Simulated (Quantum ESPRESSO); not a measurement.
# Angle-resolved view of monolayer AsP, part 2 of 2

Aim: the bands that angle-resolved photoemission would see on monolayer AsP, and the vacuum level.

Quantum ESPRESSO 7.5; DFT, PBEsol, plane waves, ultrasoft GBRV pseudopotentials, scalar-relativistic (the session's first sound run).

So far, work function, upper face (eV): step 5 (planar potential and vacuum level) 4.08.

## Step 7: Bands by layer

The bands are solved at chosen points on the fixed potential, and their plane-wave coefficients give each state's share by layer.

bands.in

```
&control
  calculation = 'bands'
  prefix = 'pes'
  outdir = './tmp'
  pseudo_dir = './pp'
  verbosity = 'high'
/
&system
  ibrav = 0
  nat = 4
  ntyp = 2
  ecutwfc = 40.0
  ecutrho = 200.0
  occupations = 'smearing'
  nbnd = 18
  smearing = 'fd'
  degauss = 0.00147
/
&electrons
  conv_thr = 2.4e-08
  mixing_beta = 0.3
  electron_maxstep = 120
  mixing_mode = 'local-TF'
  diago_full_acc = .true.
/
ATOMIC_SPECIES
As 74.9216 as_pbesol_v1.uspp.F.UPF
P 30.9738 p_pbesol_v1.5.uspp.F.UPF
CELL_PARAMETERS angstrom
 3.533774660 0.000000000 0.000000000
 0.000000000 4.118284280 0.000000000
 0.000000000 0.000000000 17.386144490
ATOMIC_POSITIONS crystal
As 0.000000000 0.381617400 0.570269050
P 0.500000000 -0.002217680 0.562076740
P 0.500000000 0.905122520 0.437923330
As 0.000000000 0.521287880 0.429730890
K_POINTS crystal
48
 0.50000000 0.00000000 0.00000000 1
 0.45833333 0.00000000 0.00000000 1
 0.41666667 0.00000000 0.00000000 1
 0.37500000 0.00000000 0.00000000 1
 0.33333333 0.00000000 0.00000000 1
 0.29166667 0.00000000 0.00000000 1
 ! [... 40 more points ...]
 0.50000000 0.08333333 0.00000000 1
 0.50000000 0.04166667 0.00000000 1
```

Launch:

```console
> OMP_NUM_THREADS=1 mpirun -n 4 pw.x -nk 4 -in bands.in > bands.out
```

Elapsed: 53 s, on 4 MPI ranks of Arm Neoverse V2, shared host.

A(k,E), total over k along the path and E. Zero: Fermi level.

Values in eV⁻¹, 12 rows by 16 columns, each cell a mean:
```
0.08 1.34 2.43 1.90 1.78 2.53 1.80 0.34 0.15 1.31 1.22 1.73 1.83 1.61 0.35 0.05
0.71 0.98 1.66 1.76 1.79 0.96 1.16 0.92 1.33 1.29 1.36 0.22 0.34 1.39 1.60 0.46
1.19 1.29 1.15 1.29 1.00 1.62 1.69 2.39 2.24 2.13 1.42 1.53 1.54 2.04 1.91 1.99
2.89 1.85 0.69 0.68 0.95 1.12 1.68 1.96 1.81 0.54 0.11 0.25 0.26 0.19 1.44 2.12
0.73 0.78 0.88 1.16 1.11 0.81 1.08 0.77 0.30 0.08 0.04 0.04 0.04 0.05 0.33 0.98
0.14 0.40 0.90 0.73 0.80 1.06 0.40 0.82 1.65 0.75 0.05 0.05 0.05 0.06 0.10 0.13
1.46 2.08 1.34 1.16 1.42 1.65 1.73 1.30 0.24 1.07 1.13 1.15 1.22 1.44 1.66 1.52
2.17 0.47 0.56 0.73 0.49 0.33 1.41 1.88 1.85 0.97 1.11 0.69 0.59 0.43 0.83 2.09
1.13 1.67 1.19 0.95 1.10 1.58 0.72 0.97 1.60 1.29 1.26 0.40 0.21 1.36 1.49 1.16
0.73 0.95 1.39 1.87 1.69 0.94 0.73 0.13 0.10 1.15 0.31 1.47 1.70 1.08 1.43 0.72
0.04 0.08 0.81 0.85 0.85 0.41 0.05 0.02 0.03 0.33 1.63 1.72 1.72 1.17 0.11 0.04
0.02 0.31 0.33 0.04 0.05 0.56 0.24 0.01 0.01 0.03 0.10 0.11 0.08 0.05 0.02 0.02
```
Columns: k along the path (Å⁻¹) from 0 to 3.30 (not evenly spaced); rows upwards: E (eV) from -7.7 to 4.84.

A(k,E), top over k along the path and E. Zero: Fermi level.

Values in eV⁻¹, 12 rows by 16 columns, each cell a mean:
```
0.02 0.34 0.50 0.38 0.36 0.48 0.45 0.09 0.03 0.14 0.20 0.35 0.32 0.27 0.05 0.01
0.18 0.13 0.17 0.27 0.27 0.18 0.16 0.21 0.20 0.19 0.20 0.04 0.05 0.17 0.23 0.11
0.26 0.12 0.07 0.09 0.08 0.10 0.14 0.28 0.39 0.37 0.33 0.35 0.35 0.37 0.35 0.41
0.31 0.28 0.06 0.05 0.06 0.10 0.24 0.26 0.18 0.07 0.02 0.06 0.06 0.04 0.13 0.21
0.06 0.08 0.22 0.29 0.27 0.20 0.13 0.07 0.03 0.01 0.01 0.01 0.01 0.01 0.03 0.08
0.02 0.06 0.17 0.15 0.16 0.17 0.05 0.06 0.13 0.08 0.01 0.01 0.01 0.01 0.01 0.02
0.17 0.26 0.14 0.10 0.12 0.18 0.20 0.08 0.02 0.12 0.20 0.25 0.26 0.28 0.26 0.19
0.24 0.05 0.05 0.07 0.05 0.02 0.11 0.21 0.22 0.20 0.18 0.13 0.11 0.08 0.12 0.25
0.10 0.11 0.07 0.04 0.05 0.08 0.06 0.17 0.21 0.18 0.15 0.04 0.02 0.15 0.16 0.10
0.08 0.12 0.15 0.18 0.18 0.16 0.13 0.02 0.01 0.07 0.03 0.14 0.16 0.09 0.10 0.07
0.00 0.01 0.10 0.13 0.12 0.05 0.01 0.00 0.00 0.02 0.11 0.13 0.13 0.08 0.01 0.00
0.00 0.03 0.03 0.01 0.01 0.06 0.02 0.00 0.00 0.00 0.01 0.01 0.01 0.00 0.00 0.00
```
Columns: k along the path (Å⁻¹) from 0 to 3.30 (not evenly spaced); rows upwards: E (eV) from -7.7 to 4.84.

A(k,E), middle over k along the path and E. Zero: Fermi level.

Values in eV⁻¹, 12 rows by 16 columns, each cell a mean:
```
0.01 0.12 0.17 0.09 0.08 0.17 0.13 0.01 0.01 0.15 0.25 0.33 0.37 0.27 0.04 0.01
0.08 0.12 0.25 0.23 0.24 0.09 0.13 0.12 0.15 0.18 0.27 0.04 0.07 0.28 0.16 0.05
0.13 0.16 0.28 0.26 0.17 0.35 0.30 0.30 0.27 0.33 0.23 0.30 0.30 0.39 0.23 0.19
0.34 0.34 0.17 0.16 0.23 0.24 0.30 0.22 0.26 0.10 0.02 0.05 0.05 0.03 0.32 0.24
0.11 0.17 0.12 0.18 0.18 0.11 0.16 0.16 0.06 0.01 0.01 0.01 0.01 0.01 0.07 0.15
0.02 0.08 0.21 0.16 0.17 0.16 0.04 0.24 0.39 0.09 0.01 0.01 0.01 0.01 0.01 0.02
0.25 0.34 0.13 0.10 0.11 0.20 0.32 0.29 0.05 0.12 0.17 0.22 0.23 0.23 0.20 0.23
0.47 0.09 0.06 0.06 0.05 0.08 0.39 0.45 0.43 0.23 0.19 0.12 0.10 0.07 0.16 0.45
0.32 0.46 0.32 0.23 0.27 0.42 0.18 0.26 0.39 0.28 0.23 0.06 0.03 0.21 0.31 0.30
0.22 0.29 0.39 0.38 0.33 0.21 0.19 0.03 0.02 0.23 0.06 0.21 0.23 0.21 0.36 0.21
0.01 0.02 0.11 0.20 0.20 0.07 0.01 0.01 0.01 0.06 0.30 0.31 0.33 0.25 0.03 0.01
0.00 0.03 0.03 0.01 0.01 0.08 0.03 0.00 0.00 0.01 0.02 0.02 0.02 0.01 0.01 0.00
```
Columns: k along the path (Å⁻¹) from 0 to 3.30 (not evenly spaced); rows upwards: E (eV) from -7.7 to 4.84.

Peaks of A(k,E) at the labelled points: for each region the eleven nearest the zero at most, each over 6 % of that point's highest, and the highest may be left out; weight and spread sum the levels within three half widths or 0.3 eV, so near peaks share levels. Peaks of the spectral function, the first 40 of 122 rows:

| point | weight on | E (eV) | A (1/eV) | weight near the peak | rms spread of levels (eV) |
| --- | --- | --- | --- | --- | --- |
| X | total | -4.66 | 3.24 | 1 | 0 |
| X | total | -3.68 | 3.375 | 1 | 0 |
| X | total | -3.04 | 4.227 | 2 | 0.088 |
| X | total | -2.88 | 4.375 | 2 | 0.088 |
| X | total | -2.56 | 3.74 | 1 | 0 |
| X | total | -1.94 | 3.361 | 1 | 0 |
| X | total | 0.94 | 9.302 | 4 | 0.084 |
| X | total | 2.16 | 3.354 | 1 | 0 |
| X | total | 2.76 | 3.316 | 1 | 0 |
| X | top | -4.66 | 0.352 | 0.109 | 0 |
| X | top | -3.68 | 0.299 | 0.088 | 0 |
| X | top | -2.86 | 0.669 | 0.239 | 0.073 |
| X | top | -2.56 | 0.351 | 0.085 | 0 |
| X | top | -1.94 | 0.448 | 0.135 | 0 |
| X | top | 0.94 | 0.823 | 0.367 | 0.087 |
| X | top | 2.16 | 0.877 | 0.267 | 0 |
| X | top | 2.76 | 0.845 | 0.257 | 0 |
| X | middle | -4.66 | 0.955 | 0.296 | 0 |
| X | middle | -3.68 | 0.912 | 0.274 | 0 |
| X | middle | -3.02 | 0.913 | 0.446 | 0.088 |
| X | middle | -2.88 | 0.979 | 0.446 | 0.088 |
| X | middle | -2.56 | 0.618 | 0.156 | 0 |
| X | middle | -1.94 | 0.578 | 0.171 | 0 |
| X | middle | 0.92 | 1.028 | 0.431 | 0.082 |
| X | middle | 2.16 | 0.331 | 0.098 | 0 |
| X | middle | 2.76 | 0.334 | 0.1 | 0 |
| Γ | total | -4.12 | 3.285 | 1 | 0 |
| Γ | total | -2.58 | 3.412 | 1 | 0 |
| Γ | total | -2.18 | 3.417 | 1 | 0 |
| Γ | total | -0.36 | 3.609 | 2 | 0.137 |
| Γ | total | -0.1 | 3.602 | 2 | 0.137 |
| Γ | total | 1.14 | 3.269 | 1 | 0 |
| Γ | total | 2.28 | 3.277 | 1 | 0 |
| Γ | total | 3.34 | 4.043 | 2 | 0.094 |
| Γ | total | 3.5 | 4.085 | 2 | 0.094 |
| Γ | total | 4.06 | 3.477 | 1 | 0 |
| Γ | total | 4.62 | 3.376 | 1 | 0 |
| Γ | top | -4.98 | 0.254 | 0.174 | 0.109 |
| Γ | top | -4.12 | 0.13 | 0.038 | 0 |
| Γ | top | -2.58 | 0.367 | 0.11 | 0 |

States with weight above 0.08 nearest the zero at X of the zone, within the window kept, -7.9 to 4.9 eV (levels that the program groups as degenerate share a row):

| E (eV) | weight, total | weight, top | weight, middle |
| --- | --- | --- | --- |
| -3.04 | 1.00 | 0.05 | 0.21 |
| -2.87 | 1.00 | 0.19 | 0.23 |
| -2.56 | 1.00 | 0.09 | 0.16 |
| -1.94 | 1.00 | 0.14 | 0.17 |
| 0.89 | 1.00 | 0.08 | 0.12 |
| 0.92 | 1.00 | 0.08 | 0.12 |
| 0.97 | 1.00 | 0.10 | 0.10 |
| 1.11 | 1.00 | 0.11 | 0.10 |
| 2.17 | 1.00 | 0.27 | 0.10 |
| 2.76 | 1.00 | 0.26 | 0.10 |

States with weight above 0.08 nearest the zero at Γ of the zone, within the window kept, -7.9 to 4.9 eV (levels that the program groups as degenerate share a row):

| E (eV) | weight, total | weight, top | weight, middle |
| --- | --- | --- | --- |
| -4.13 | 1.00 | 0.04 | 0.25 |
| -2.58 | 1.00 | 0.11 | 0.07 |
| -2.18 | 1.00 | 0.07 | 0.08 |
| -0.36 | 1.00 | 0.20 | 0.24 |
| -0.09 | 1.00 | 0.27 | 0.12 |
| 1.14 | 1.00 | 0.05 | 0.26 |
| 2.29 | 1.00 | 0.07 | 0.16 |
| 3.33 | 1.00 | 0.04 | 0.26 |
| 3.51 | 1.00 | 0.25 | 0.02 |
| 4.06 | 1.00 | 0.27 | 0.06 |

States with weight above 0.08 nearest the zero at Y of the zone, within the window kept, -7.9 to 4.9 eV (levels that the program groups as degenerate share a row):

| E (eV) | weight, total | weight, top | weight, middle |
| --- | --- | --- | --- |
| -2.96 | 1.00 | 0.04 | 0.22 |
| -2.47 | 1.00 | 0.05 | 0.17 |
| -1.17 | 1.00 | 0.03 | 0.33 |
| -0.70 | 1.00 | 0.09 | 0.28 |
| 1.05 | 1.00 | 0.15 | 0.09 |
| 1.62 | 1.00 | 0.13 | 0.07 |
| 1.84 | 1.00 | 0.07 | 0.14 |
| 2.01 | 1.00 | 0.06 | 0.14 |
| 2.60 | 1.00 | 0.20 | 0.11 |
| 2.76 | 1.00 | 0.26 | 0.13 |

States with weight above 0.08 nearest the zero at S of the zone, within the window kept, -7.9 to 4.9 eV (levels that the program groups as degenerate share a row):

| E (eV) | weight, total | weight, top | weight, middle |
| --- | --- | --- | --- |
| -6.25 | 1.00 | 0.08 | 0.19 |
| -6.04 | 1.00 | 0.07 | 0.18 |
| -5.32 | 1.00 | 0.10 | 0.14 |
| -5.01 | 1.00 | 0.09 | 0.12 |
| -2.50 | 1.00 | 0.18 | 0.17 |
| -2.17 | 1.00 | 0.24 | 0.21 |
| 1.80 | 1.00 | 0.24 | 0.18 |
| 2.35 | 1.00 | 0.22 | 0.22 |
| 4.30 | 1.00 | 0.21 | 0.22 |
| 4.48 | 1.00 | 0.21 | 0.16 |

## Step 8: With spin–orbit coupling: self-consistent run

This step: DFT, PBEsol, plane waves, norm-conserving PseudoDojo pseudopotentials, with spin-orbit coupling (Quantum ESPRESSO 7.5).

Spin–orbit coupling splits and shifts levels of heavy atoms, so the bands are solved again with spinors.

scf.in

```
&control
  calculation = 'scf'
  prefix = 'pes'
  outdir = './tmp'
  pseudo_dir = './pp'
  tprnfor = .true.
/
&system
  ibrav = 0
  nat = 4
  ntyp = 2
  ecutwfc = 84.0
  ecutrho = 336.0
  occupations = 'smearing'
  nbnd = 56
  smearing = 'fd'
  degauss = 0.00147
  noncolin = .true.
  lspinorb = .true.
/
&electrons
  conv_thr = 2.4e-08
  mixing_beta = 0.3
  electron_maxstep = 120
  mixing_mode = 'local-TF'
/
ATOMIC_SPECIES
As 74.9216 As.upf
P 30.9738 P.upf
CELL_PARAMETERS angstrom
 3.533774660 0.000000000 0.000000000
 0.000000000 4.118284280 0.000000000
 0.000000000 0.000000000 17.386144490
ATOMIC_POSITIONS crystal
As 0.000000000 0.381617400 0.570269050
P 0.500000000 -0.002217680 0.562076740
P 0.500000000 0.905122520 0.437923330
As 0.000000000 0.521287880 0.429730890
K_POINTS automatic
8 6 1 0 0 0
```

Launch:

```console
> OMP_NUM_THREADS=1 mpirun -n 4 pw.x -nk 4 -in scf.in > scf.out
```

Run time: 5.1 min. Hardware: 4 MPI ranks.

Numbers from this step:

| Item | Value |
| --- | --- |
| free energy | -6140.2827 eV |
| Fermi energy | 0.2136 eV |

## Step 9: With spin–orbit coupling: planar potential

pp.in

```
&inputpp
  prefix = 'pes'
  outdir = './tmp'
  filplot = 'v.dat'
  plot_num = 11
/
```

average.in

```
1
v.dat
1.0
400
3
3.779
```

Launch:

```console
> OMP_NUM_THREADS=1 pp.x -in pp.in > pp.out
> OMP_NUM_THREADS=1 average.x < average.in > average.out
```

Wall time 1.6 s (1 MPI rank).

Numbers from this step:

* work function, upper face: 4.092 eV
* work function, lower face: 4.092 eV

From the Fermi level. The planar mean, electrostatic potential by z:

| z (Å) | planar mean, electrostatic potential (eV) |
| --- | --- |
| 0.0 | 4.09 |
| 0.5 | 4.09 |
| 1.0 | 4.09 |
| 1.5 | 4.09 |
| 2.0 | 4.09 |
| 2.5 | 4.09 |
| 3.0 | 4.09 |
| 3.5 | 4.09 |
| 4.0 | 4.09 |
| 4.5 | 4.08 |
| 5.0 | 4.05 |
| 5.5 | 3.94 |
| 6.0 | 3.42 |
| 6.5 | 1.13 |
| 7.0 | -7.17 |
| 7.5 | -16.9 |
| 8.0 | -10.2 |
| 8.5 | -0.777 |
| 9.0 | -1.95 |
| 9.5 | -13.0 |
| 10.0 | -15.8 |
| 10.5 | -4.62 |
| 11.0 | 1.97 |
| 11.5 | 3.61 |
| 12.0 | 3.98 |
| 12.5 | 4.06 |
| 13.0 | 4.08 |
| 13.5 | 4.09 |
| 14.0 | 4.09 |
| 14.5 | 4.09 |
| 15.0 | 4.09 |
| 15.5 | 4.09 |
| 16.0 | 4.09 |
| 16.5 | 4.09 |
| 17.0 | 4.09 |

## Step 10: With spin–orbit coupling

The bands are solved at chosen points on the fixed potential.

bands.in

```
&control
  calculation = 'bands'
  prefix = 'pes'
  outdir = './tmp'
  pseudo_dir = './pp'
  verbosity = 'high'
/
&system
  ibrav = 0
  nat = 4
  ntyp = 2
  ecutwfc = 84.0
  ecutrho = 336.0
  occupations = 'smearing'
  nbnd = 56
  smearing = 'fd'
  degauss = 0.00147
  noncolin = .true.
  lspinorb = .true.
/
&electrons
  conv_thr = 2.4e-08
  mixing_beta = 0.3
  electron_maxstep = 120
  mixing_mode = 'local-TF'
  diago_full_acc = .true.
/
ATOMIC_SPECIES
As 74.9216 As.upf
P 30.9738 P.upf
CELL_PARAMETERS angstrom
 3.533774660 0.000000000 0.000000000
 0.000000000 4.118284280 0.000000000
 0.000000000 0.000000000 17.386144490
ATOMIC_POSITIONS crystal
As 0.000000000 0.381617400 0.570269050
P 0.500000000 -0.002217680 0.562076740
P 0.500000000 0.905122520 0.437923330
As 0.000000000 0.521287880 0.429730890
K_POINTS crystal
61
 0.50000000 0.00000000 0.00000000 1
 0.46666667 0.00000000 0.00000000 1
 0.43333333 0.00000000 0.00000000 1
 0.40000000 0.00000000 0.00000000 1
 0.36666667 0.00000000 0.00000000 1
 0.33333333 0.00000000 0.00000000 1
 ! [... 53 more points ...]
 0.50000000 0.03333333 0.00000000 1
 0.50000000 0.00000000 0.00000000 1
```

Launch:

```console
> OMP_NUM_THREADS=1 mpirun -n 4 pw.x -nk 4 -in bands.in > bands.out
```

The job ended after 9.3 min (4 MPI ranks; 37 min of CPU time).

Electronic bands along the path, in eV, zero at the Fermi level; # counts the bands kept:

| point | #7 | #8 | #9 | #10 | #11 | #12 | #13 | #14 |
| --- | --- | --- | --- | --- | --- | --- | --- | --- |
| X | -2.55 | -2.55 | -1.92 | -1.92 | 0.89 | 0.89 | 0.93 | 0.93 |
| 0.47 of the way | -2.13 | -2.13 | -1.25 | -1.25 | 0.65 | 0.65 | 0.96 | 0.96 |
| Γ | -2.17 | -2.17 | -0.36 | -0.36 | -0.09 | -0.09 | 1.16 | 1.16 |
| 0.47 of the way | -1.69 | -1.69 | -0.86 | -0.86 | 0.66 | 0.66 | 1.46 | 1.46 |
| Y | -1.16 | -1.16 | -0.69 | -0.69 | 1.04 | 1.04 | 1.59 | 1.59 |
| 0.53 of the way | -2.38 | -2.38 | -2.21 | -2.21 | 2.07 | 2.07 | 2.78 | 2.78 |
| S | -2.50 | -2.50 | -2.17 | -2.17 | 1.79 | 1.79 | 2.36 | 2.36 |
| 0.47 of the way | -2.36 | -2.36 | -2.29 | -2.29 | 1.98 | 1.98 | 2.13 | 2.13 |
| X | -2.55 | -2.55 | -1.92 | -1.92 | 0.89 | 0.89 | 0.93 | 0.93 |

Of the bands kept, 4 cross the Fermi level on this path (spinor bands, one electron each).

## Step 11: Constant-energy maps: self-consistent run

This step: DFT, PBEsol, plane waves, ultrasoft GBRV pseudopotentials, scalar-relativistic (Quantum ESPRESSO 7.5).

Analysers record intensity over the zone at fixed energy, so the same weights are taken on a square grid of wave vectors.

Edit scf.in of step 8 so:

```diff
@@ -11,10 +11,8 @@
   ntyp = 2
-  ecutwfc = 84.0
-  ecutrho = 336.0
+  ecutwfc = 40.0
+  ecutrho = 200.0
   occupations = 'smearing'
-  nbnd = 56
+  nbnd = 18
   smearing = 'fd'
   degauss = 0.00147
-  noncolin = .true.
-  lspinorb = .true.
 /
@@ -27,4 +25,4 @@
 ATOMIC_SPECIES
-As 74.9216 As.upf
-P 30.9738 P.upf
+As 74.9216 as_pbesol_v1.uspp.F.UPF
+P 30.9738 p_pbesol_v1.5.uspp.F.UPF
 CELL_PARAMETERS angstrom
```

Launch:

```console
> OMP_NUM_THREADS=1 mpirun -n 4 pw.x -nk 4 -in scf.in > scf.out
```

Elapsed: 23 s, on 4 MPI ranks; 92 s of CPU time.

Numbers from this step:

```
free energy  : -1508.6692 eV
Fermi energy : -0.3652 eV
```

## Step 12: Maps in the surface zone

bands.in

```
&control
  calculation = 'bands'
  prefix = 'pes'
  outdir = './tmp'
  pseudo_dir = './pp'
  verbosity = 'high'
/
&system
  ibrav = 0
  nat = 4
  ntyp = 2
  ecutwfc = 40.0
  ecutrho = 200.0
  occupations = 'smearing'
  nbnd = 18
  smearing = 'fd'
  degauss = 0.00147
/
&electrons
  conv_thr = 2.4e-08
  mixing_beta = 0.3
  electron_maxstep = 120
  mixing_mode = 'local-TF'
  diago_full_acc = .true.
/
ATOMIC_SPECIES
As 74.9216 as_pbesol_v1.uspp.F.UPF
P 30.9738 p_pbesol_v1.5.uspp.F.UPF
CELL_PARAMETERS angstrom
 3.533774660 0.000000000 0.000000000
 0.000000000 4.118284280 0.000000000
 0.000000000 0.000000000 17.386144490
ATOMIC_POSITIONS crystal
As 0.000000000 0.381617400 0.570269050
P 0.500000000 -0.002217680 0.562076740
P 0.500000000 0.905122520 0.437923330
As 0.000000000 0.521287880 0.429730890
K_POINTS crystal
169
 0.37627880 0.27311120 0.00000000 1
 0.42825550 0.27311120 0.00000000 1
 0.48023230 0.27311120 0.00000000 1
 -0.46779090 0.27311120 0.00000000 1
 -0.41581420 0.27311120 0.00000000 1
 -0.36383740 0.27311120 0.00000000 1
 ! [... 161 more points ...]
 -0.05197680 0.00000000 0.00000000 1
 0.00000000 0.00000000 0.00000000 1
```

Launch:

```console
> OMP_NUM_THREADS=1 mpirun -n 4 pw.x -nk 4 -in bands.in > bands.out
```

Elapsed: 3.1 min, on 4 MPI ranks; 12 min of CPU time.

A(k, E = -0.30 eV), top over kx and ky. Zero: Fermi level; centre [0, 0, 0]; axes [1, 0, 0], [0, 1, 0].

Ten even steps from '_' (0.002 eV⁻¹) to '@' (0.618 eV⁻¹):
```
______________________......______________________
______________________::__::______________________
______________________..__..______________________
______________________--..--______________________
______________________..__..______________________
______________________--::--______________________
______________________..__..______________________
______________________++==++______________________
__________________________________________________
__________________________________________________
__________________________________________________
____________________..::::::..____________________
__________________..--##@@##--..__________________
____________________..::::::..____________________
__________________________________________________
__________________________________________________
__________________________________________________
______________________++==++______________________
______________________..__..______________________
______________________--::--______________________
______________________..__..______________________
______________________--..--______________________
______________________..__..______________________
______________________::__::______________________
______________________......______________________
```
Columns: kx (Å⁻¹) from -1.11 to 1.11; rows upwards: ky (Å⁻¹) from -1.11 to 1.11.

A(k, E = -0.80 eV), top over kx and ky. Zero: Fermi level; centre [0, 0, 0]; axes [1, 0, 0], [0, 1, 0].

Ten even steps from '0' (0.004 eV⁻¹) to '9' (0.625 eV⁻¹):
```
0000000000300030000000000
0000000000200020000000000
0000000001100011000000000
0000000000200020000000000
0000000000311130000000000
0000000001100011000000000
0000000000100010000000000
0000000000200020000000000
0000000000525250000000000
0000000001100011000000000
0000000012444442100000000
0000000029321239200000000
0000000034100014300000000
0000000029321239200000000
0000000012444442100000000
0000000001100011000000000
0000000000525250000000000
0000000000200020000000000
0000000000100010000000000
0000000001100011000000000
0000000000311130000000000
0000000000200020000000000
0000000001100011000000000
0000000000200020000000000
0000000000300030000000000
```
Columns: kx (Å⁻¹) from -1.11 to 1.11; rows upwards: ky (Å⁻¹) from -1.11 to 1.11.

In the map at -0.30 eV the intensity peaks 0.00 Å⁻¹ from the map's centre (the map runs past the first zone), and 3 % of the points pass 30 % of that peak; the grid step of 0.09 Å⁻¹ is coarse against sharp contours.

## Step 13: Summary of results

| Quantity | Value |
| --- | --- |
| work function | 4.08 eV |

The Fermi level of monolayer AsP lies 4.08 eV below the vacuum. At 21.2 eV the valence spectrum has its highest listed peaks within 10.8 eV at 1.4 eV (As 4p), 2.4 eV (As 4p) and 4.8 eV (As 4p). At 1486.7 eV the valence spectrum has its highest listed peaks within 15.4 eV at 2.4 eV (As 4p), 3.4 eV (As 4p), 5.0 eV (As 4p), 10.1 eV (As 4s) and 12.6 eV (As 4s). The shell named is the one with most of the intensity, cross sections included, not always the one with most states there. In the main run, from 1486.7 eV towards hard X-rays the As 4s share grows by 29 points, as its cross section falls more slowly with photon energy than those of the shells it gains on. The structure comes from a computed Materials Project entry, not from a measurement. Small or evenly spaced maxima in the DOS and spectra can be ripples of the k-mesh.

[Logs are printed without paths, hosts, clocks, repeated set-up lines and the standing remarks that a program may print on its own settings, such as how far it seeks lower states.]

[Hosts, paths, dates, database ids (printed as entryN), source tags and the programs' standing remarks are cut or masked in the printed files.]

[Maps of the electrostatic potential energy from the unnamed code leave out the sawtooth potential of an applied field or a dipole correction, so their vacuum need not be flat; work functions include it.]
